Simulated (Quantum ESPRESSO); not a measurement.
# PbI2 (P-3m1): phonons by level of theory, part 2 of 5

Aim: how far do the phonons of PbI2 (P-3m1) hang on the functional and the potentials?

Quantum ESPRESSO 7.5; DFT LDA, scalar-relativistic, plane waves, PseudoDojo norm-conserving pseudopotentials.

So far. Step 2 (A first look): A gap of 2.0 eV opens on this mesh, so the crystal is taken as an insulator; the start stands at -1.1 GPa. Step 4 (Ground state): The cell stands at 0.001 GPa, close enough for phonons.

**5. Zone-centre response**

At q = 0 one unit cell holds all displacements; symmetry groups them into irreducible representations that are solved one by one. The response to a field gives ε∞ and the Born charges, which polar modes need.

Input file ph.in:

```
phonons
&inputph
   prefix = 'x'
   outdir = './tmp'
   fildyn = 'g.dyn'
   tr2_ph = 1.0d-18
   epsil = .true.
/
0.000000000000 0.000000000000 0.000000000000
```

Command:

```console
> OMP_NUM_THREADS=1 mpirun -n 4 ph.x -nk 4 -in ph.in > ph.out
```

What it wrote:

```text
[banners, grids, parts of the stress and lines that vanish by symmetry left out]
[banner, memory and clock lines left out]
Program PHONON v.7.5

     ./tmp/x.save/

     IMPORTANT: XC functional enforced from input :
     Exchange-correlation= PW
                           (   1   4   0   0   0   0   0)
     Any further DFT definition will be discarded
     Please, verify this is what you really want

     G-vector sticks info

     Reading collected, re-writing distributed wavefunctions in ./tmp/

     Number and degeneracy of irreps per q-point
       N         xq(1)         xq(2)         xq(3)   N irreps
       1   0.000000000   0.000000000   0.000000000       6
        1   2   1   1   2   2

     Calculation of q =    0.0000000   0.0000000   0.0000000

     phonons

     bravais-lattice index     =            0
     lattice parameter (alat)  =       8.4461  a.u.
     unit-cell volume          =     791.7871 (a.u.)^3
     number of atoms/cell      =            3
     number of atomic types    =            2
     kinetic-energy cut-off    =      70.0000  Ry
     charge density cut-off    =     280.0000  Ry
     convergence threshold     =      1.0E-18
     beta                      =       0.7000
     number of iterations used =            4
     Exchange-correlation= PW
                           (   1   4   0   0   0   0   0)

     celldm(1)=    8.44614  celldm(2)=    0.00000  celldm(3)=    0.00000
     celldm(4)=    0.00000  celldm(5)=    0.00000  celldm(6)=    0.00000

     crystal axes: (cart. coord. in units of alat)
               a(1) = (  1.0000  0.0000  0.0000 )
               a(2) = ( -0.5000  0.8660  0.0000 )
               a(3) = (  0.0000  0.0000  1.5174 )

     reciprocal axes: (cart. coord. in units 2 pi/alat)
               b(1) = (  1.0000  0.5774 -0.0000 )
               b(2) = (  0.0000  1.1547  0.0000 )
               b(3) = (  0.0000 -0.0000  0.6590 )

     Atoms inside the unit cell:

     Cartesian axes

     site n.  atom      mass           positions (alat units)
        1  Pb    207.2000   tau(    1) = (    0.00000    0.00000    0.00000  )
        2  I     126.9045   tau(    2) = (   -0.00000    0.57735    0.41699  )
        3  I     126.9045   tau(    3) = (    0.50000    0.28868    1.10042  )

     Computing dynamical matrix for
                    q = (   0.0000000   0.0000000   0.0000000 )

     13 Sym.Ops. (with q -> -q+G )

     G cutoff =  505.9588  (  62625 G-vectors)     FFT grid: ( 45, 45, 72)
     number of k points=    24
                       cart. coord. in units 2pi/alat
        k(    1) = (   0.0000000   0.0000000   0.0000000), wk =   0.0138889
        k(    2) = (   0.0000000   0.0000000   0.1647546), wk =   0.0277778
        k(    3) = (   0.0000000   0.0000000  -0.3295091), wk =   0.0138889
        [... further k-points left out ...]

     PseudoPot. # 1 for Pb read from file:
     ./pseudo/Pb.upf
     Pseudo is Norm-conserving + core correction, Zval = 14.0
     Using radial grid of 1638 points,  6 beta functions with:
                l(1) =   0
                l(2) =   0
                l(3) =   1
                l(4) =   1
                l(5) =   2
                l(6) =   2

     PseudoPot. # 2 for I  read from file:
     ./pseudo/I.upf
     Pseudo is Norm-conserving + core correction, Zval =  7.0
     Using radial grid of 1182 points,  6 beta functions with:
                l(1) =   0
                l(2) =   0
                l(3) =   1
                l(4) =   1
                l(5) =   2
                l(6) =   2

     Mode symmetry, D_3d (-3m)  point group:

     Electric field:
     Dielectric constant
     Born effective charges as d Force / d E

     Atomic displacements:
     There are    6 irreducible representations

     Representation     1      1 modes -  To be done

     Representation     2      2 modes -  To be done

     Representation     3      1 modes -  To be done

     Representation     4      1 modes -  To be done

     Representation     5      2 modes -  To be done

     Representation     6      2 modes -  To be done

     Alpha used in Ewald sum =   2.7000

     Electric Fields Calculation

      iter #   1   av.it.:   7.6
      thresh= 1.000E-02 alpha_mix =  0.700 |ddv_scf|^2 =  3.136E-06

      iter #   2   av.it.:  13.1
      thresh= 1.771E-04 alpha_mix =  0.700 |ddv_scf|^2 =  6.835E-06

      iter #   3   av.it.:  11.3
      thresh= 2.614E-04 alpha_mix =  0.700 |ddv_scf|^2 =  1.463E-08

      iter #   4   av.it.:  13.5
      thresh= 1.210E-05 alpha_mix =  0.700 |ddv_scf|^2 =  5.306E-10

      iter #   5   av.it.:  13.9
      thresh= 2.304E-06 alpha_mix =  0.700 |ddv_scf|^2 =  3.880E-11

      iter #   6   av.it.:  13.6
      thresh= 6.229E-07 alpha_mix =  0.700 |ddv_scf|^2 =  2.008E-12

      iter #   7   av.it.:  13.8
      thresh= 1.417E-07 alpha_mix =  0.700 |ddv_scf|^2 =  6.137E-13

      iter #   8   av.it.:  13.7
      thresh= 7.834E-08 alpha_mix =  0.700 |ddv_scf|^2 =  1.666E-13

      iter #   9   av.it.:  12.9
      thresh= 4.081E-08 alpha_mix =  0.700 |ddv_scf|^2 =  3.292E-15

      iter #  10   av.it.:  13.0
      thresh= 5.737E-09 alpha_mix =  0.700 |ddv_scf|^2 =  4.540E-17

      iter #  11   av.it.:  13.9
      thresh= 6.738E-10 alpha_mix =  0.700 |ddv_scf|^2 =  2.975E-18

      iter #  12   av.it.:  13.6
      thresh= 1.725E-10 alpha_mix =  0.700 |ddv_scf|^2 =  7.373E-20

     End of electric fields calculation

          Dielectric constant in cartesian axis

          (       7.550931517       0.000000001       0.000000000 )
          (       0.000000001       7.550931518       0.000000000 )
          (       0.000000000       0.000000000       6.093081107 )

          Effective charges (d Force / dE) in cartesian axis without acoustic sum rule applied (asr)

           atom    1  Pb    Mean Z*:        3.40875
      Ex  (        4.10171       -0.00000        0.00000 )
      Ey  (       -0.00000        4.10171       -0.00000 )
      Ez  (        0.00000       -0.00000        2.02284 )
           atom    2  I     Mean Z*:       -1.71084
      Ex  (       -2.06002       -0.00000       -0.00000 )
      Ey  (       -0.00000       -2.06002       -0.00000 )
      Ez  (       -0.00000       -0.00000       -1.01249 )
           atom    3  I     Mean Z*:       -1.71084
      Ex  (       -2.06002       -0.00000        0.00000 )
      Ey  (       -0.00000       -2.06002        0.00000 )
      Ez  (       -0.00000       -0.00000       -1.01249 )

          Effective charges Sum: Mean:       -0.01293
             -0.01832       -0.00000       -0.00000
             -0.00000       -0.01832       -0.00000
              0.00000       -0.00000       -0.00215

          Effective charges (d Force / dE) in cartesian axis with asr applied:
           atom    1  Pb    Mean Z*:        3.41306
      E*x (        4.10782       -0.00000        0.00000 )
      E*y (       -0.00000        4.10782       -0.00000 )
      E*z (        0.00000       -0.00000        2.02356 )
           atom    2  I     Mean Z*:       -1.70653
      E*x (       -2.05391        0.00000       -0.00000 )
      E*y (        0.00000       -2.05391       -0.00000 )
      E*z (        0.00000        0.00000       -1.01178 )
           atom    3  I     Mean Z*:       -1.70653
      E*x (       -2.05391        0.00000        0.00000 )
      E*y (        0.00000       -2.05391        0.00000 )
      E*z (       -0.00000        0.00000       -1.01178 )

     Representation #   1 mode #   1

     Self-consistent Calculation

      iter #   1   av.it.:   5.8
      thresh= 1.000E-02 alpha_mix =  0.700 |ddv_scf|^2 =  8.300E-06

      iter #   2   av.it.:  11.3
      thresh= 2.881E-04 alpha_mix =  0.700 |ddv_scf|^2 =  1.901E-05

[...]
End of self-consistent calculation

     Convergence has been achieved

     Representation #   2 modes #   2   3

     Self-consistent Calculation

[...]
End of self-consistent calculation

     Convergence has been achieved

     Representation #   3 mode #   4

     Self-consistent Calculation

[...]
End of self-consistent calculation

     Convergence has been achieved

     Representation #   4 mode #   5

     Self-consistent Calculation

[...]
End of self-consistent calculation

     Convergence has been achieved

     Representation #   5 modes #   6   7

     Self-consistent Calculation

[...]
End of self-consistent calculation

     Convergence has been achieved

     Representation #   6 modes #   8   9

     Self-consistent Calculation

[...]
iter #   3   av.it.:  13.5
      thresh= 1.007E-04 alpha_mix =  0.700 |ddv_scf|^2 =  3.196E-10

      iter #   4   av.it.:  13.7
      thresh= 1.788E-06 alpha_mix =  0.700 |ddv_scf|^2 =  1.022E-11

      iter #   5   av.it.:  13.7
      thresh= 3.197E-07 alpha_mix =  0.700 |ddv_scf|^2 =  1.565E-12

      iter #   6   av.it.:  13.6
      thresh= 1.251E-07 alpha_mix =  0.700 |ddv_scf|^2 =  3.110E-15

      iter #   7   av.it.:  13.4
      thresh= 5.577E-09 alpha_mix =  0.700 |ddv_scf|^2 =  1.073E-16

      iter #   8   av.it.:  13.4
      thresh= 1.036E-09 alpha_mix =  0.700 |ddv_scf|^2 =  2.450E-18

      iter #   9   av.it.:  13.6
      thresh= 1.565E-10 alpha_mix =  0.700 |ddv_scf|^2 =  1.628E-20

     End of self-consistent calculation

     Convergence has been achieved

     Number of q in the star =    1
     List of q in the star:
          1   0.000000000   0.000000000   0.000000000

          Dielectric constant in cartesian axis

          (       7.550931517       0.000000001       0.000000000 )
          (       0.000000001       7.550931518       0.000000000 )
          (       0.000000000       0.000000000       6.093081107 )

          Effective charges (d Force / dE) in cartesian axis without acoustic sum rule applied (asr)

           atom    1  Pb    Mean Z*:        3.40875
      Ex  (        4.10171       -0.00000        0.00000 )
      Ey  (       -0.00000        4.10171       -0.00000 )
      Ez  (        0.00000       -0.00000        2.02284 )
           atom    2  I     Mean Z*:       -1.71084
      Ex  (       -2.06002       -0.00000       -0.00000 )
      Ey  (       -0.00000       -2.06002       -0.00000 )
      Ez  (       -0.00000       -0.00000       -1.01249 )
           atom    3  I     Mean Z*:       -1.71084
      Ex  (       -2.06002       -0.00000        0.00000 )
      Ey  (       -0.00000       -2.06002        0.00000 )
      Ez  (       -0.00000       -0.00000       -1.01249 )

          Effective charges Sum: Mean:       -0.01293
             -0.01832       -0.00000       -0.00000
             -0.00000       -0.01832       -0.00000
              0.00000       -0.00000       -0.00215

          Effective charges (d Force / dE) in cartesian axis with asr applied:
           atom    1  Pb    Mean Z*:        3.41306
      E*x (        4.10782       -0.00000        0.00000 )
      E*y (       -0.00000        4.10782       -0.00000 )
      E*z (        0.00000       -0.00000        2.02356 )
           atom    2  I     Mean Z*:       -1.70653
      E*x (       -2.05391        0.00000       -0.00000 )
      E*y (        0.00000       -2.05391       -0.00000 )
      E*z (        0.00000        0.00000       -1.01178 )
           atom    3  I     Mean Z*:       -1.70653
      E*x (       -2.05391        0.00000        0.00000 )
      E*y (        0.00000       -2.05391        0.00000 )
      E*z (       -0.00000        0.00000       -1.01178 )

     Diagonalizing the dynamical matrix

     q = (    0.000000000   0.000000000   0.000000000 )

 **************************************************************************
     freq (    1) =      -0.019970 [THz] =      -0.666134 [cm-1]
     freq (    2) =      -0.019970 [THz] =      -0.666134 [cm-1]
     freq (    3) =      -0.013727 [THz] =      -0.457894 [cm-1]
     freq (    4) =       2.002233 [THz] =      66.787311 [cm-1]
     freq (    5) =       2.002233 [THz] =      66.787311 [cm-1]
     freq (    6) =       2.434889 [THz] =      81.219145 [cm-1]
     freq (    7) =       2.434889 [THz] =      81.219145 [cm-1]
     freq (    8) =       2.922542 [THz] =      97.485508 [cm-1]
     freq (    9) =       3.476833 [THz] =     115.974673 [cm-1]
 **************************************************************************

     Mode symmetry, D_3d (-3m)  point group:

     freq (   1-   2) =         -0.7  [cm-1]   --> E_u  L_3'       I
     freq (   3-   3) =         -0.5  [cm-1]   --> A_2u L_2'       I
     freq (   4-   5) =         66.8  [cm-1]   --> E_u  L_3'       I
     freq (   6-   7) =         81.2  [cm-1]   --> E_g  L_3        R
     freq (   8-   8) =         97.5  [cm-1]   --> A_1g L_1        R
     freq (   9-   9) =        116.0  [cm-1]   --> A_2u L_2'       I
```

The job ended after 4.4 min (4 MPI ranks of Intel Xeon 6975P-C (Granite Rapids), shared host; 17 min of CPU time).

Read from the output:

```yaml
miss_of_the_charge_sum_rule: 0.01833 e
largest_acoustic_frequency_at_the_zone_centre_before_the_sum_rule: -0.67 cm⁻¹
highest_optical_zone_centre_mode_no_lo_to_term: 116.0 cm⁻¹
lowest_optical_zone_centre_mode: 66.79 cm⁻¹
mean_high_frequency_dielectric_constant: 7.065
largest_born_charge_in_size_third_of_the_trace: 3.409 e
```

Born charge (rows field, columns displacement), before the sum rule (e), principal values of the symmetric part by kind of site:

```tsv
atom	atoms with these values	low	middle	high	mean
Pb1	1	2.02	4.10	4.10	3.41
I2	2	-2.06	-2.06	-1.01	-1.71
```

In full for Pb1:

```
4.10 0.00 0.00
0.00 4.10 0.00
0.00 0.00 2.02
```

High-frequency dielectric tensor:

```
7.55 0.00 0.00
0.00 7.55 0.00
0.00 0.00 6.09
```

The acoustic modes at Γ come out as far as 0.7 cm⁻¹ from zero, where they should vanish, a small numerical error; the Born charges miss their sum rule by 0.018 e, which is good.

**6. Modes with the sum rule**

A rigid shift of the crystal must cost nothing, but grids and finite bases break this; the acoustic sum rule is imposed before the matrix is diagonalised again. With Born charges the intensities follow, and the static dielectric tensor.

Input file dynmat.in:

```
&input
   fildyn = 'g.dyn'
   asr = 'crystal'
   fileig = 'dynmat.eig'
   lperm = .true.
/
```

Command:

```console
> dynmat.x -in dynmat.in > dynmat.out
```

What it wrote:

```text
[banner, memory and clock lines left out]
Program DYNMAT v.7.5

     Reading Dynamical Matrix from file g.dyn
     ...Force constants read
     ...epsilon and Z* read
     Acoustic Sum Rule: || Z*(ASR) - Z*(orig)|| =    1.501096E-02
     Acoustic Sum Rule: ||dyn(ASR) - dyn(orig)||=    1.809163E-05
     A direction for q was not specified:TO-LO splitting will be absent

     Polarizability (A^3 units)
     multiply by 0.330944 for Clausius-Mossotti correction
        61.165290    0.000000    0.000000
         0.000000   61.165290    0.000000
         0.000000    0.000000   47.553509

     IR activities are in (D/A)^2/amu units

# mode   [cm-1]    [THz]      IR
    1     -0.00   -0.0000    0.0000
    2     -0.00   -0.0000    0.0000
    3      0.00    0.0000    0.0000
    4     66.79    2.0022    3.4127
    5     66.79    2.0022    3.4127
    6     81.22    2.4349    0.0000
    7     81.22    2.4349    0.0000
    8     97.49    2.9225    0.0000
    9    115.97    3.4768    0.8282

Electronic dielectric permittivity tensor (relative, adimensional)
         7.550932    0.000000    0.000000
         0.000000    7.550932    0.000000
         0.000000    0.000000    6.093081

 ... with zone-center polar mode contributions
        21.459501    0.000000    0.000000
         0.000000   21.459501   -0.000000
         0.000000   -0.000000    7.212343

[end of the log left out, with the tail of the file of modes that dynmat.x writes under the same name]
```

The job ended after 0.63 s (1 thread).

Read from the output:

* mean static dielectric constant: 16.71

Unit eigenvectors of the mass-weighted matrix after the sum rule; no LO-TO term. Modes at Γ, with each element's share of the kinetic energy:

```tsv
mode	frequency (cm⁻¹)	symmetry	Pb %	I %
1	0.0	acoustic	45	55
2	0.0	acoustic	45	55
3	0.0	acoustic	45	55
4	66.8	Eu	55	45
5	66.8	Eu	55	45
6	81.2	Eg	0	100
7	81.2	Eg	0	100
8	97.5	A1g	0	100
9	116.0	A2u	55	45
```

Displacements in mode 5 (66.8 cm⁻¹), the largest set to 1:
```
Pb1  0.74  1.00  0.00
I2  -0.60 -0.82  0.00
I3  -0.60 -0.82  0.00
```

Displacements in mode 9 (116.0 cm⁻¹), the largest set to 1:
```
Pb1  0.00  0.00  1.00
I2   0.00  0.00 -0.82
I3   0.00  0.00 -0.82
```

Degenerate modes summed, no LO-TO term. Infrared lines, with heights relative to the strongest:

```tsv
position (cm⁻¹)	lines merged	label	IR intensity, relative
67	2	Eu	100
81	2	Eg	0.0
97	1	A1g	0.0
116	1	A2u	12
```

Static dielectric tensor (ions relaxed, fixed cell):

```
21.46  0.00  0.00
 0.00 21.46  0.00
 0.00  0.00  7.21
```

The rule moves no optical mode by more than 0.1 cm⁻¹.

**7. The LO-TO splitting (1 0 0)**

A longitudinal polar mode sets up a macroscopic field that stiffens it; the term hangs on the direction from which q goes to zero.

Input file dynmat.in:

```
&input
   fildyn = 'g.dyn'
   asr = 'crystal'
   fileig = 'dynmat.eig'
   q(1) = 1.0
   q(2) = 0.0
   q(3) = 0.0
/
```

Command:

```console
> dynmat.x -in dynmat.in > dynmat.out
```

What it wrote:

```text
[banner, memory and clock lines left out]
Program DYNMAT v.7.5

     Reading Dynamical Matrix from file g.dyn
     ...Force constants read
     ...epsilon and Z* read
     Acoustic Sum Rule: || Z*(ASR) - Z*(orig)|| =    1.501096E-02
     Acoustic Sum Rule: ||dyn(ASR) - dyn(orig)||=    1.809163E-05

     Polarizability (A^3 units)
     multiply by 0.330944 for Clausius-Mossotti correction
        61.165290    0.000000    0.000000
         0.000000   61.165290    0.000000
         0.000000    0.000000   47.553509

     IR activities are in (D/A)^2/amu units

# mode   [cm-1]    [THz]      IR
    1     -0.00   -0.0000    0.0000
    2      0.00    0.0000    0.0000
    3      0.00    0.0000    0.0000
    4     66.79    2.0022    3.4127
    5     81.22    2.4349    0.0000
    6     81.22    2.4349    0.0000
    7     97.49    2.9225    0.0000
    8    112.59    3.3753    3.4127
    9    115.97    3.4768    0.8282

[end of the log left out, with the tail of the file of modes that dynmat.x writes under the same name]
```

Wall time 0.63 s (1 thread).

Read from the output:

```
highest mode moved by the LO-TO term : 112.6 cm⁻¹
```

Zone-centre frequencies as printed; negative means imaginary. Modes:

```tsv
mode	frequency (cm⁻¹)
1	0
2	0
3	0
4	66.79
5	81.22
6	81.22
7	97.49
8	112.6
9	116
```

The field moves one mode, from 67 to 113 cm⁻¹; the others stay.

**8. Modes along a direction of q (0 0 1)**

Input file dynmat.in:

```
&input
   fildyn = 'g.dyn'
   asr = 'crystal'
   fileig = 'dynmat.eig'
   q(1) = 0.0
   q(2) = 0.0
   q(3) = 1.0
/
```

Command:

```console
> dynmat.x -in dynmat.in > dynmat.out
```

What it wrote:

```text
[banners, grids, parts of the stress and lines that vanish by symmetry left out]
[banner, memory and clock lines left out]
Program DYNMAT v.7.5

     Reading Dynamical Matrix from file g.dyn
     ...Force constants read
     ...epsilon and Z* read
     Acoustic Sum Rule: || Z*(ASR) - Z*(orig)|| =    1.501096E-02
     Acoustic Sum Rule: ||dyn(ASR) - dyn(orig)||=    1.809163E-05

     Polarizability (A^3 units)
     multiply by 0.330944 for Clausius-Mossotti correction
        61.165290    0.000000    0.000000
         0.000000   61.165290    0.000000
         0.000000    0.000000   47.553509

     IR activities are in (D/A)^2/amu units

# mode   [cm-1]    [THz]      IR
    1     -0.00   -0.0000    0.0000
    2     -0.00   -0.0000    0.0000
[...]
8     97.49    2.9225    0.0000
    9    126.18    3.7827    0.8282

[end of the log left out, with the tail of the file of modes that dynmat.x writes under the same name]
```

It took 0.62 s on 1 thread.

Numbers from this step:

```
highest mode moved by the LO-TO term : 126.2 cm⁻¹
```

Zone-centre frequencies as printed; negative means imaginary. Modes:

```tsv
mode	frequency (cm⁻¹)
1	0
2	0
3	0
4	66.79
5	66.79
6	81.22
7	81.22
8	97.49
9	126.2
```

The field moves one mode, from 116 to 126 cm⁻¹; the others stay.

**9. The LO-TO splitting (1 1 1)**

Input file dynmat.in:

```
&input
   fildyn = 'g.dyn'
   asr = 'crystal'
   fileig = 'dynmat.eig'
   q(1) = 1.0
   q(2) = 1.0
   q(3) = 1.0
/
```

Command:

```console
> dynmat.x -in dynmat.in > dynmat.out
```

What it wrote:

```text
[banners, grids, parts of the stress and lines that vanish by symmetry left out]
[banner, memory and clock lines left out]
Program DYNMAT v.7.5

     Reading Dynamical Matrix from file g.dyn
     ...Force constants read
     ...epsilon and Z* read
     Acoustic Sum Rule: || Z*(ASR) - Z*(orig)|| =    1.501096E-02
     Acoustic Sum Rule: ||dyn(ASR) - dyn(orig)||=    1.809163E-05

     Polarizability (A^3 units)
     multiply by 0.330944 for Clausius-Mossotti correction
        61.165290    0.000000    0.000000
         0.000000   61.165290    0.000000
         0.000000    0.000000   47.553509

     IR activities are in (D/A)^2/amu units

# mode   [cm-1]    [THz]      IR
    1     -0.00   -0.0000    0.0000
    2     -0.00   -0.0000    0.0000
[...]
8     97.49    2.9225    0.0000
    9    122.64    3.6766    1.2338

[end of the log left out, with the tail of the file of modes that dynmat.x writes under the same name]
```

It took 0.63 s on 1 thread.

Numbers from this step:

* highest mode moved by the LO-TO term: 122.6 cm⁻¹

Zone-centre frequencies as printed; negative means imaginary. Modes:

```tsv
mode	frequency (cm⁻¹)
1	0
2	0
3	0
4	66.79
5	81.22
6	81.22
7	97.13
8	97.49
9	122.6
```

The field moves 2 modes; the highest of them now lies at 123 cm⁻¹, where the highest that moved away lay at 116.

(Continued in part 3 of 5.)

[Host names and launcher messages were left out of these logs when they were recorded.]

[Logs are printed without paths, hosts, clocks, repeated set-up lines and the standing remarks that a program may print on its own settings, such as how far it seeks lower states.]

[Hosts, paths, dates, database ids (printed as entryN), source tags and the programs' standing remarks are cut or masked in the printed files.]
